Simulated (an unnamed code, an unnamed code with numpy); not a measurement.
# Electron–phonon renormalisation of the gap of ZnO (zincite), part 4 of 7

How does the gap of ZnO (zincite) change when the atoms vibrate?

unnamed code; DFT PBE, scalar-relativistic, plane waves, PAW.

So far. Step 4 (Linear response at Γ): The ions raise the dielectric constant from 5.10 to 10.1, as means over the axes. At Γ itself the modes leave out the LO-TO term; with it the longitudinal polar modes lie above their transverse partners. The program warns that the force constants are not converged on this k-mesh, which bears on the modes and on the static constant. Step 5 (Reference at rest, 4 atoms): At this level the gap is 0.80 eV on the k-mesh of the self-consistent run, which can miss the band edges.

## 15. Phonons, k-mesh 10×10×6, q mesh 2×2×1

This step: DFT PBE, scalar-relativistic, plane waves, PAW (unnamed code).

The input, input.yaml:

```yaml
crystal:
  lattice:
    - [3.2493078425, 0.0, 0.0]
    - [-1.6246539213, 2.8139831364, 0.0]
    - [0.0, 0.0, 5.205709]
  atoms:
    - { symbol: Zn, position: [0.3333333333, 0.6666666667, 0.4989844649] }
    - { symbol: Zn, position: [0.6666666667, 0.3333333333, -0.0010155351] }
    - { symbol: O, position: [0.6666666667, 0.3333333333, 0.3800255351] }
    - { symbol: O, position: [0.3333333333, 0.6666666667, 0.8800255351] }
kpoints:
  mp_grid: { grid: [10, 10, 6] }
hamiltonian:
  xc: pbe
scf:
  occupations: { method: fixed }
output:
  eigenvalues: true
phonons:
  method: dfpt
  qmesh: [2, 2, 1]
  temperatures: { t_max: 1000, t_step: 50 }
  qpath:
    path:
      - [[0.0, 0.0, 0.0], [0.5, 0.0, 0.0], [0.33333333, 0.33333333, 0.0], [0.0, 0.0, 0.0], [0.0, 0.0, 0.5], [0.5, 0.0, 0.5], [0.33333333, 0.33333333, 0.5], [0.0, 0.0, 0.5]]
      - [[0.5, 0.0, 0.5], [0.5, 0.0, 0.0]]
      - [[0.33333333, 0.33333333, 0.5], [0.33333333, 0.33333333, 0.0]]
    npoints: 10
```

Started as:

```console
dft run input.yaml --threads 4 --pin off --max-ram 16384MiB --backend cpu --events-out ev --progress --plain --runs-dir out
```

Numbers of over 12 decimals in the logs are rounded to 6 here.

The program printed:

```text
[...]
Crystal: 4 atoms, lattice volume = 47.598 Å³
Basis set: ecut = 420 eV, 941 PW (Γ), exchange–correlation on 48×48×72 points (8 copies of the dense FFT grid, shifted against one another)
Bands: 22, of which v1, the nominal top of the filled ones, is band 18 counted from 1 (17 counted from 0)
Symmetry: 12 space group operations
k-points: 56 of 600 (time reversal used)
[...]
SCF iter   1: F=—  HF=-7773.665899 eV  |F-HF|=—  |Δ(HF+E_count)|=         —  Δρ=6.65e-4  dr2=6.28e-5  ethr=1.77e-3  ⟨swp⟩=5.1  Hψ=4895  notcnv=0  defer=111
[...]
SCF iter  10: F=-7773.667275 eV  HF=-7773.667275 eV  |F-HF|=4.55e-12  |Δ(HF+E_count)|=  1.09e-11  Δρ=4.04e-8  dr2=8.10e-13  ethr=1.00e-12  ⟨swp⟩=6.4  Hψ=6415  notcnv=0
SCF 1 converged in 10 iterations: F = -7773.667275 eV  dr2 = 8.10e-13
[...]
DFPT response loops at q = (0, 0, 0) (fractional): preconditioner auto → Resta (q_TF=auto, 2.604 Å⁻¹)  ε∞=8.6 (no band partly filled); β = 1.00, the filter's whole step (`scf.mixing.beta` (0.50) is not read by the response loops at its default; to damp them type it under 1.00, their step now; it binds the ground state too); Broyden in place of MSR1
[...]
SCF converged after 10 iterations
Free energy (F): -7773.667275 eV
[...]
Internal energy: -7773.667275 eV  (E = F + TS)
E sigma→0 (E₀):  -7773.667275 eV
Fermi energy:    7.224876 eV
[...]
--- Band table (eV; the first three rows and the last of 56) ---
  k-point 0: bands = [... 14 lower, 6.4319, 7.1372, 7.2249, 7.2249, 8.0285, 12.4425, 15.4795, 20.0965]
  k-point 1: bands = [... 14 lower, 6.4861, 6.5854, 7.1725, 7.1725, 8.6719, 12.2118, 15.6856, 20.0990]
  k-point 2: bands = [... 14 lower, 6.6336, 6.6336, 7.0304, 7.0304, 9.6768, 11.5850, 16.3013, 18.7691]
  k-point 55: bands = [... 14 lower, 4.6231, 4.6231, 5.9983, 5.9983, 14.6193, 14.6193, 15.7419, 15.7419]
--- Phonons (Γ-DFPT): 4 representative perturbations + reference (Σ response iterations 14) ---
  ASR residual: 3.622e-5 → 0.000e0 eV/Å²; symmetrization residual: 1.167e-6 eV/Å²
  ASR residual per site (eV/Å²): 8.48e-6 8.48e-6 3.62e-5 3.62e-5
[...]
--- Phonons (arbitrary-q DFPT): 2 irreducible q on the 2×2×1 mesh ---
  q = [0.0000, 0.0000, 0.0000] (star 1, of the zone-centre solve; hermiticity 2.05e-7, symmetrization 9.51e-11): -0.00 -0.00 0.00 86.24 86.24 250.72 367.52 390.88 390.88 423.23 423.23 531.20
  q = [0.0000, -0.5000, 0.0000] (star 3, 6 solved perturbations on 172 of 600 k-point pairs; hermiticity 7.69e-8, symmetrization 1.32e-10): 80.28 118.10 124.45 158.45 229.31 252.37 427.24 428.26 470.33 482.46 524.07 533.92
  sum rule: each row above includes the acoustic sum rule's correction from the zone centre's row sums; it moved no ω² by more than (0.78 cm⁻¹)²
  mesh force constants: q→R imaginary residual 1.25e-17; ASR residual 3.622e-5 → 0.000e0 eV/Å²; symmetrization residual 1.599e-14 eV/Å²
  interpolated dispersion: 93 rows × 12 modes
  density of states and harmonic sums: on the 22×22×12 q-mesh, interpolated from the force constants of a 2×2×1 supercell (no non-analytic term)
  largest difference from the sums on the solved wave vectors: F 1.08e-1 eV, S 1.73e-4 and C_V 6.46e-5 eV/K
  zero-point energy: 0.229457 eV/cell   skipped modes (ω ≤ 0): 3   left out of the sums: 4.30e-5 of the cell's modes: C_V's classical limit lies that fraction below 3 k_B per atom; for a crystal, a wire or a layer, F and S can be off by more, and a phonons.interpolated_qmesh denser along its periods is the remedy for the sampling
```

The job ended after 23 s (4 threads of Intel Xeon 6975P-C (Granite Rapids), shared host; peak memory 0.87 GiB; 88 s of CPU time).

Numbers from this step:

| Item | Value |
| --- | --- |
| free energy | -7773.6673 eV |
| energy per atom | -1943.4168 eV |
| lowest on path | 0 cm⁻¹ |
| zero point energy | 0.2295 eV/cell |
| unstable on mesh | no |
| share imaginary | 0 |
| highest frequency | 533.4 cm⁻¹ |
| mean frequency | 308.5 cm⁻¹ |
| phonon gap | 252.2, 367.5 cm⁻¹, widest gap in the spectrum |
| Debye temperature moment2 | 647 K, from the second moment of the spectrum |
| log mean frequency | 256.6 cm⁻¹ |
| gap on the ground-state mesh | 0.8036 eV |
| direct gap on the ground-state mesh | 0.8036 eV |

No LO-TO term. The phonon branches at the labelled points (cm⁻¹):

```
    point  branch 1  branch 2  branch 3  branch 4  branch 9  branch 10  branch 11  branch 12
        Γ         0         0         0        86       391        423        423        531
  halfway        58        64       108       164       447        460        479        513
        M        80       118       124       158       470        482        524        534
  halfway       113       124       140       168       475        482        515        529
        K       130       130       150       193       490        493        493        522
  halfway        73        84       129       172       449        480        484        508
        Γ         0         0         0        86       391        423        423        531
  halfway        34        34        80        80       396        418        418        509
        A        62        62        62        62       407        407        453        453
  halfway        88        88       153       153       451        451        472        472
        L       106       106       148       148       455        455        529        529
  halfway       137       137       149       149       468        468        521        521
        H       141       141       174       174       493        493        506        506
  halfway       110       110       152       152       454        454        481        481
        A        62        62        62        62       407        407        453        453
jump to L       106       106       148       148       455        455        529        529
  halfway        89       119       130       157       464        474        526        532
        M        80       118       124       158       470        482        524        534
jump to H       141       141       174       174       493        493        506        506
  halfway       135       135       158       188       493        493        494        518
        K       130       130       150       193       490        493        493        522
```

Tetrahedra on 22 22 12, mean over bins of 5 cm⁻¹. The phonon density of states by wavenumber; read off at these points:

wavenumber (cm⁻¹), phonon density of states (1/cm⁻¹/cell) and a bar:
```
        2     0.0000 
       18     0.0006 
       32     0.0022 #
       48     0.0052 ###
       58     0.0080 ####
       72     0.0149 ########
       88     0.0282 ###############
      102     0.0358 ##################
      118     0.0464 ########################
      122     0.0474 ########################
      132     0.0418 ######################
      142     0.0470 ########################
      148     0.0370 ###################
      162     0.0439 #######################
      172     0.0322 #################
      188     0.0104 #####
      202     0.0132 #######
      218     0.0408 #####################
      222     0.0480 #########################
      232     0.0410 #####################
      248     0.0151 ########
      262     0.0000 
      272     0.0000 
      288     0.0000 
      302     0.0000 
      318     0.0000 
      332     0.0000 
      348     0.0000 
      362     0.0000 
      372     0.0020 #
      388     0.0047 ##
      402     0.0176 #########
      418     0.0329 #################
      432     0.0577 ##############################
      448     0.0577 ##############################
      462     0.0580 ##############################
      478     0.0466 ########################
      488     0.0396 ####################
      502     0.0367 ###################
      508     0.0517 ###########################
      518     0.0477 #########################
      532     0.0076 ####
```

The highest branch reaches 534 cm⁻¹ on this path, at M. No branch goes imaginary on this path.

## 16. The crystal at rest, 16 atoms

System of this step: ZnO (zincite). The structure is hexagonal, space group P6_3mc (No. 186). Conventional cell: a = 3.249 Å, b = 3.249 Å, c = 5.206 Å, α = 90.00°, β = 90.00°, γ = 120.00°. Zn has 4 O at 1.98 Å nearest. Nearest to O lie 4 Zn at 1.98 Å. Farther neighbours and most contacts between anions are not listed.

The input, input.yaml:

```yaml
crystal:
  lattice:
    - [6.4986156851, 1.0e-10, 0.0]
    - [-3.2493078426, 5.6279662727, 0.0]
    - [0.0, 0.0, 5.205709]
  atoms:
    - { symbol: Zn, position: [0.1666666667, 0.3333333333, 0.4989844649] }
    - { symbol: Zn, position: [0.6666666667, 0.3333333333, 0.4989844649] }
    - { symbol: Zn, position: [0.1666666667, 0.8333333333, 0.4989844649] }
    - { symbol: Zn, position: [0.6666666667, 0.8333333333, 0.4989844649] }
    - { symbol: Zn, position: [0.3333333333, 0.1666666667, 0.9989844649] }
    - { symbol: Zn, position: [0.8333333333, 0.1666666667, 0.9989844649] }
    - { symbol: Zn, position: [0.3333333333, 0.6666666667, 0.9989844649] }
    - { symbol: Zn, position: [0.8333333333, 0.6666666667, 0.9989844649] }
    - { symbol: O, position: [0.3333333333, 0.1666666667, 0.3800255351] }
    - { symbol: O, position: [0.8333333333, 0.1666666667, 0.3800255351] }
    - { symbol: O, position: [0.3333333333, 0.6666666667, 0.3800255351] }
    - { symbol: O, position: [0.8333333333, 0.6666666667, 0.3800255351] }
    - { symbol: O, position: [0.1666666667, 0.3333333333, 0.8800255351] }
    - { symbol: O, position: [0.6666666667, 0.3333333333, 0.8800255351] }
    - { symbol: O, position: [0.1666666667, 0.8333333333, 0.8800255351] }
    - { symbol: O, position: [0.6666666667, 0.8333333333, 0.8800255351] }
kpoints:
  mp_grid: { grid: [3, 3, 3] }
hamiltonian:
  xc: pbe
scf:
  occupations: { method: gaussian, width: 0.01 }
  n_extra_bands: 8
output:
  stress: true
  eigenvalues: true
  eigenstates: { kpoints: [[0.0, 0.0, 0.0], [0.0, 0.0, 0.0]] }
```

The program printed:

```text
[...]
Crystal: 16 atoms, lattice volume = 190.394 Å³
Basis set: ecut = 420 eV, 3713 PW (Γ)
Bands: 80, of which v1, the nominal top of the filled ones, is band 72 counted from 1 (71 counted from 0)
Symmetry: 48 space group operations
[...]
k-points: 6 of 27 (time reversal used)
[...]
k-point 0: bands = [... 68 lower, 6.4347, 7.1404, 7.2278, 7.2278, 8.0300, 12.4435, 13.0140, 13.0140, ... 4 higher]
  k-point 1: bands = [... 68 lower, 6.6364, 6.6364, 7.0332, 7.0332, 9.6789, 11.5867, 12.7090, 12.7090, ... 4 higher]
  k-point 2: bands = [... 68 lower, 6.4116, 6.6095, 6.9551, 7.0331, 9.5049, 11.5036, 13.0732, 13.0732, ... 4 higher]
  k-point 5: bands = [... 68 lower, 6.2585, 6.4254, 6.4254, 6.4254, 11.6514, 11.6514, 11.6514, 13.3313, ... 4 higher]
[key lines of the parts left out:]
SCF converged after 7 iterations
Free energy (F): -31094.655976 eV
Fermi energy:    7.628917 eV
P = ⅓ Tr σ = 4.8932 GPa (48.932 kbar)
```

Wall time 1.7 s (4 threads); peak memory 0.65 GiB; 5.9 s of CPU time.

From the run's Fermi level; bands 1 to 72 are filled. Levels at the listed points:

```
k1  k2  k3  band 70 (eV)  band 71 (eV)  band 72 (eV)  band 73 (eV)  band 74 (eV)  band 75 (eV)
 0   0   0       -0.4885       -0.4012       -0.4012        0.4011         4.815         5.385
 0   0   0       -0.4885       -0.4012       -0.4012        0.4011         4.815         5.385
```

The run ends at a pressure of 4.89 GPa.

## 17. Thermal line, sign 1

All modes are displaced at once by their r.m.s. amplitudes at 0 K with random signs.

The input, input.yaml:

```yaml
crystal:
  lattice:
    - [6.4986156851, 1.0e-10, 0.0]
    - [-3.2493078426, 5.6279662727, 0.0]
    - [0.0, 0.0, 5.205709]
  atoms:
    - { symbol: Zn, position: [0.1571404763, 0.3236702617, 0.4880643687] }
    - { symbol: Zn, position: [0.6517525812, 0.3300719596, 0.5076295921] }
    - { symbol: Zn, position: [0.1691574334, 0.8280080693, 0.4972143866] }
    - { symbol: Zn, position: [0.674118593, 0.8415458822, 0.4967450021] }
    - { symbol: Zn, position: [0.3366821011, 0.1645135484, 0.9994621899] }
    - { symbol: Zn, position: [0.8272882393, 0.1675210443, 0.9938783164] }
    - { symbol: Zn, position: [0.3386527984, 0.6758743281, 1.0016777769] }
    - { symbol: Zn, position: [0.8454154475, 0.6759058855, 1.0135851543] }
    - { symbol: O, position: [0.3213163879, 0.1624528625, 0.3682394824] }
    - { symbol: O, position: [0.8305092474, 0.1721105733, 0.3746061396] }
    - { symbol: O, position: [0.3276243735, 0.647558637, 0.3768443687] }
    - { symbol: O, position: [0.8263808354, 0.6617533989, 0.3779041799] }
    - { symbol: O, position: [0.1716880435, 0.3328634595, 0.8725793251] }
    - { symbol: O, position: [0.6799798823, 0.3373106394, 0.8674617923] }
    - { symbol: O, position: [0.1800785494, 0.8431855422, 0.8844280325] }
    - { symbol: O, position: [0.6615740347, 0.813705833, 0.8920646924] }
kpoints:
  mp_grid: { grid: [3, 3, 3] }
hamiltonian:
  xc: pbe
scf:
  occupations: { method: gaussian, width: 0.01 }
  n_extra_bands: 8
output:
  stress: true
  eigenvalues: true
  eigenstates: { kpoints: [[0.0, 0.0, 0.0], [0.0, 0.0, 0.0]] }
```

The program printed:

```text
[...]
Crystal: 16 atoms, lattice volume = 190.394 Å³
Basis set: ecut = 420 eV, 3713 PW (Γ)
Bands: 80, of which v1, the nominal top of the filled ones, is band 72 counted from 1 (71 counted from 0)
Symmetry: 1 space group operations
[...]
k-points: 14 of 27 (time reversal used)
[...]
SCF iter   1: F=—  HF=-31094.197439 eV  |F-HF|=—  |Δ(HF+E_count)|=         —  Δρ=9.12e-4  dr2=8.02e-4  ethr=1.77e-3  ⟨swp⟩=6.0  Hψ=3920  notcnv=0
[...]
SCF iter   8: F=-31094.204775 eV  HF=-31094.204775 eV  |F-HF|=1.35e-8  |Δ(HF+E_count)|=   1.15e-7  Δρ=3.66e-6  dr2=2.61e-8  ethr=6.94e-11  ⟨swp⟩=7.7  Hψ=5767  notcnv=0
SCF 1 converged in 8 iterations: F = -31094.204775 eV  dr2 = 2.61e-8
[...]
SCF converged after 8 iterations
Free energy (F): -31094.204775 eV
[...]
Internal energy: -31094.204775 eV  (E = F + TS)
E sigma→0 (E₀):  -31094.204775 eV
Fermi energy:    7.624324 eV
[...]
--- Stress (GPa, compression-positive) ---
        4.954732      -1.292653       0.485520
       -1.292653       4.341670      -0.660629
        0.485520      -0.660629       7.512724
  P = ⅓ Tr σ = 5.6030 GPa (56.030 kbar)
--- Band table (eV; the first three rows and the last of 14) ---
  k-point 0: bands = [... 68 lower, 6.5271, 7.1875, 7.2299, 7.2395, 8.0091, 12.3842, 12.7157, 12.9757, ... 4 higher]
  k-point 1: bands = [... 68 lower, 6.5988, 6.6496, 7.0321, 7.0528, 9.6437, 11.5335, 12.5641, 12.6619, ... 4 higher]
  k-point 2: bands = [... 68 lower, 6.4464, 6.6657, 7.0034, 7.0647, 9.4753, 11.4627, 12.8780, 13.1138, ... 4 higher]
  k-point 13: bands = [... 68 lower, 6.3460, 6.4176, 6.6688, 6.8213, 10.4436, 11.7670, 12.2937, 13.0626, ... 4 higher]
```

Wall time 4 s (4 threads); peak memory 0.72 GiB; 15 s of CPU time.

This step gave:

```yaml
free_energy: -31094.2048 eV
pressure: 5.603 GPa
energy_per_atom: -1943.3878 eV
```

From the run's Fermi level; bands 1 to 72 are filled. Levels at the listed points:

| k1 | k2 | k3 | band 70 (eV) | band 71 (eV) | band 72 (eV) | band 73 (eV) | band 74 (eV) | band 75 (eV) |
| --- | --- | --- | --- | --- | --- | --- | --- | --- |
| 0 | 0 | 0 | -0.4368 | -0.3944 | -0.3848 | 0.3848 | 4.76 | 5.091 |
| 0 | 0 | 0 | -0.4368 | -0.3944 | -0.3848 | 0.3848 | 4.76 | 5.091 |

The run ends at a pressure of 5.60 GPa.

## 18. Displaced supercell, sign -1

The mirror configuration, which cancels the odd orders.

The input, input.yaml:

```yaml
crystal:
  lattice:
    - [6.4986156851, 1.0e-10, 0.0]
    - [-3.2493078426, 5.6279662727, 0.0]
    - [0.0, 0.0, 5.205709]
  atoms:
    - { symbol: Zn, position: [0.176192857, 0.342996405, 0.5099045611] }
    - { symbol: Zn, position: [0.6815807521, 0.3365947071, 0.4903393377] }
    - { symbol: Zn, position: [0.1641758999, 0.8386585974, 0.5007545432] }
    - { symbol: Zn, position: [0.6592147403, 0.8251207845, 0.5012239277] }
    - { symbol: Zn, position: [0.3299845655, 0.168819785, 0.9985067399] }
    - { symbol: Zn, position: [0.8393784273, 0.165812289, 1.0040906134] }
    - { symbol: Zn, position: [0.3280138682, 0.6574590052, 0.9962911529] }
    - { symbol: Zn, position: [0.8212512192, 0.6574274478, 0.9843837755] }
    - { symbol: O, position: [0.3453502788, 0.1708804708, 0.3918115878] }
    - { symbol: O, position: [0.8361574193, 0.1612227601, 0.3854449306] }
    - { symbol: O, position: [0.3390422932, 0.6857746963, 0.3832067015] }
    - { symbol: O, position: [0.8402858312, 0.6715799344, 0.3821468903] }
    - { symbol: O, position: [0.1616452898, 0.3338032072, 0.8874717451] }
    - { symbol: O, position: [0.6533534511, 0.3293560273, 0.8925892779] }
    - { symbol: O, position: [0.1532547839, 0.8234811245, 0.8756230377] }
    - { symbol: O, position: [0.6717592986, 0.8529608336, 0.8679863778] }
kpoints:
  mp_grid: { grid: [3, 3, 3] }
hamiltonian:
  xc: pbe
scf:
  occupations: { method: gaussian, width: 0.01 }
  n_extra_bands: 8
output:
  stress: true
  eigenvalues: true
  eigenstates: { kpoints: [[0.0, 0.0, 0.0], [0.0, 0.0, 0.0]] }
```

The program printed:

```text
[...]
Crystal: 16 atoms, lattice volume = 190.394 Å³
Basis set: ecut = 420 eV, 3713 PW (Γ)
Bands: 80, of which v1, the nominal top of the filled ones, is band 72 counted from 1 (71 counted from 0)
Symmetry: 1 space group operations
[...]
k-points: 14 of 27 (time reversal used)
[...]
k-point 0: bands = [... 68 lower, 6.5242, 7.1413, 7.2352, 7.2498, 8.0203, 12.3507, 12.7624, 12.9350, ... 4 higher]
  k-point 1: bands = [... 68 lower, 6.6568, 6.6970, 7.0663, 7.0715, 9.6464, 11.5260, 12.6101, 12.6599, ... 4 higher]
  k-point 2: bands = [... 68 lower, 6.4405, 6.5914, 6.9728, 7.0434, 9.4900, 11.4817, 12.9223, 13.0657, ... 4 higher]
  k-point 13: bands = [... 68 lower, 6.3936, 6.4307, 6.6473, 6.8400, 10.4615, 11.8547, 12.2766, 12.9811, ... 4 higher]
[key lines of the parts left out:]
SCF converged after 8 iterations
Free energy (F): -31094.216339 eV
Fermi energy:    7.635074 eV
P = ⅓ Tr σ = 5.5681 GPa (55.681 kbar)
```

It took 3.9 s on 4 threads; peak memory 0.72 GiB.

Numbers from this step:

```
free energy     : -31094.2163 eV
pressure        : 5.568 GPa
energy per atom : -1943.3885 eV
```

The run ends at a pressure of 5.57 GPa.

## 19. The gap's renormalisation, supercell 2×2×1, supercell k mesh 3×3×3

Each thermal configuration displaces all atoms of the supercell along all modes at once, with r.m.s. amplitudes and random signs, and is paired with its mirror image. A pair's edges are averaged and taken against the cell at rest. The pairs give the spread. Only the first pair of displaced runs is shown.

This step: DFT PBE, scalar-relativistic, plane waves, PAW (unnamed code with numpy post-processing).

This step gave:

* gap at rest: 0.8022 eV
* modes left out: 0
* atoms: 16
* zero point renormalisation: -25 meV
* Fröhlich term left out: -140.1 meV at 0 K: isotropic Froehlich term of the waves longer than the supercell, not in the shifts above

Fixed cell; edges from the mean electrostatic potential; means over the degenerate sets; no Froehlich term for waves longer than the supercell; rows above 0 K are left out, by a rule for cells under 30 atoms. Renormalisation, by row:

```csv
T (K),pairs of lines,gap shift (meV),standard error (meV),valence edge (meV),conduction edge (meV),potential energy (meV/atom),harmonic value (meV/atom),pressure change (GPa)
0,6,-25,2.6,12.2,-12.8,28.09,27.97,0.76
```

(Part 4 of 7 ends here.)

[Launcher and loader lines and one remark on files are left out of these logs.]

[Logs are printed without paths, hosts, clocks, repeated set-up lines and the standing remarks that a program may print on its own settings, such as how far it seeks lower states.]

[Hosts, paths, dates, database ids (printed as entryN), source tags and the programs' standing remarks are cut or masked in the printed files.]
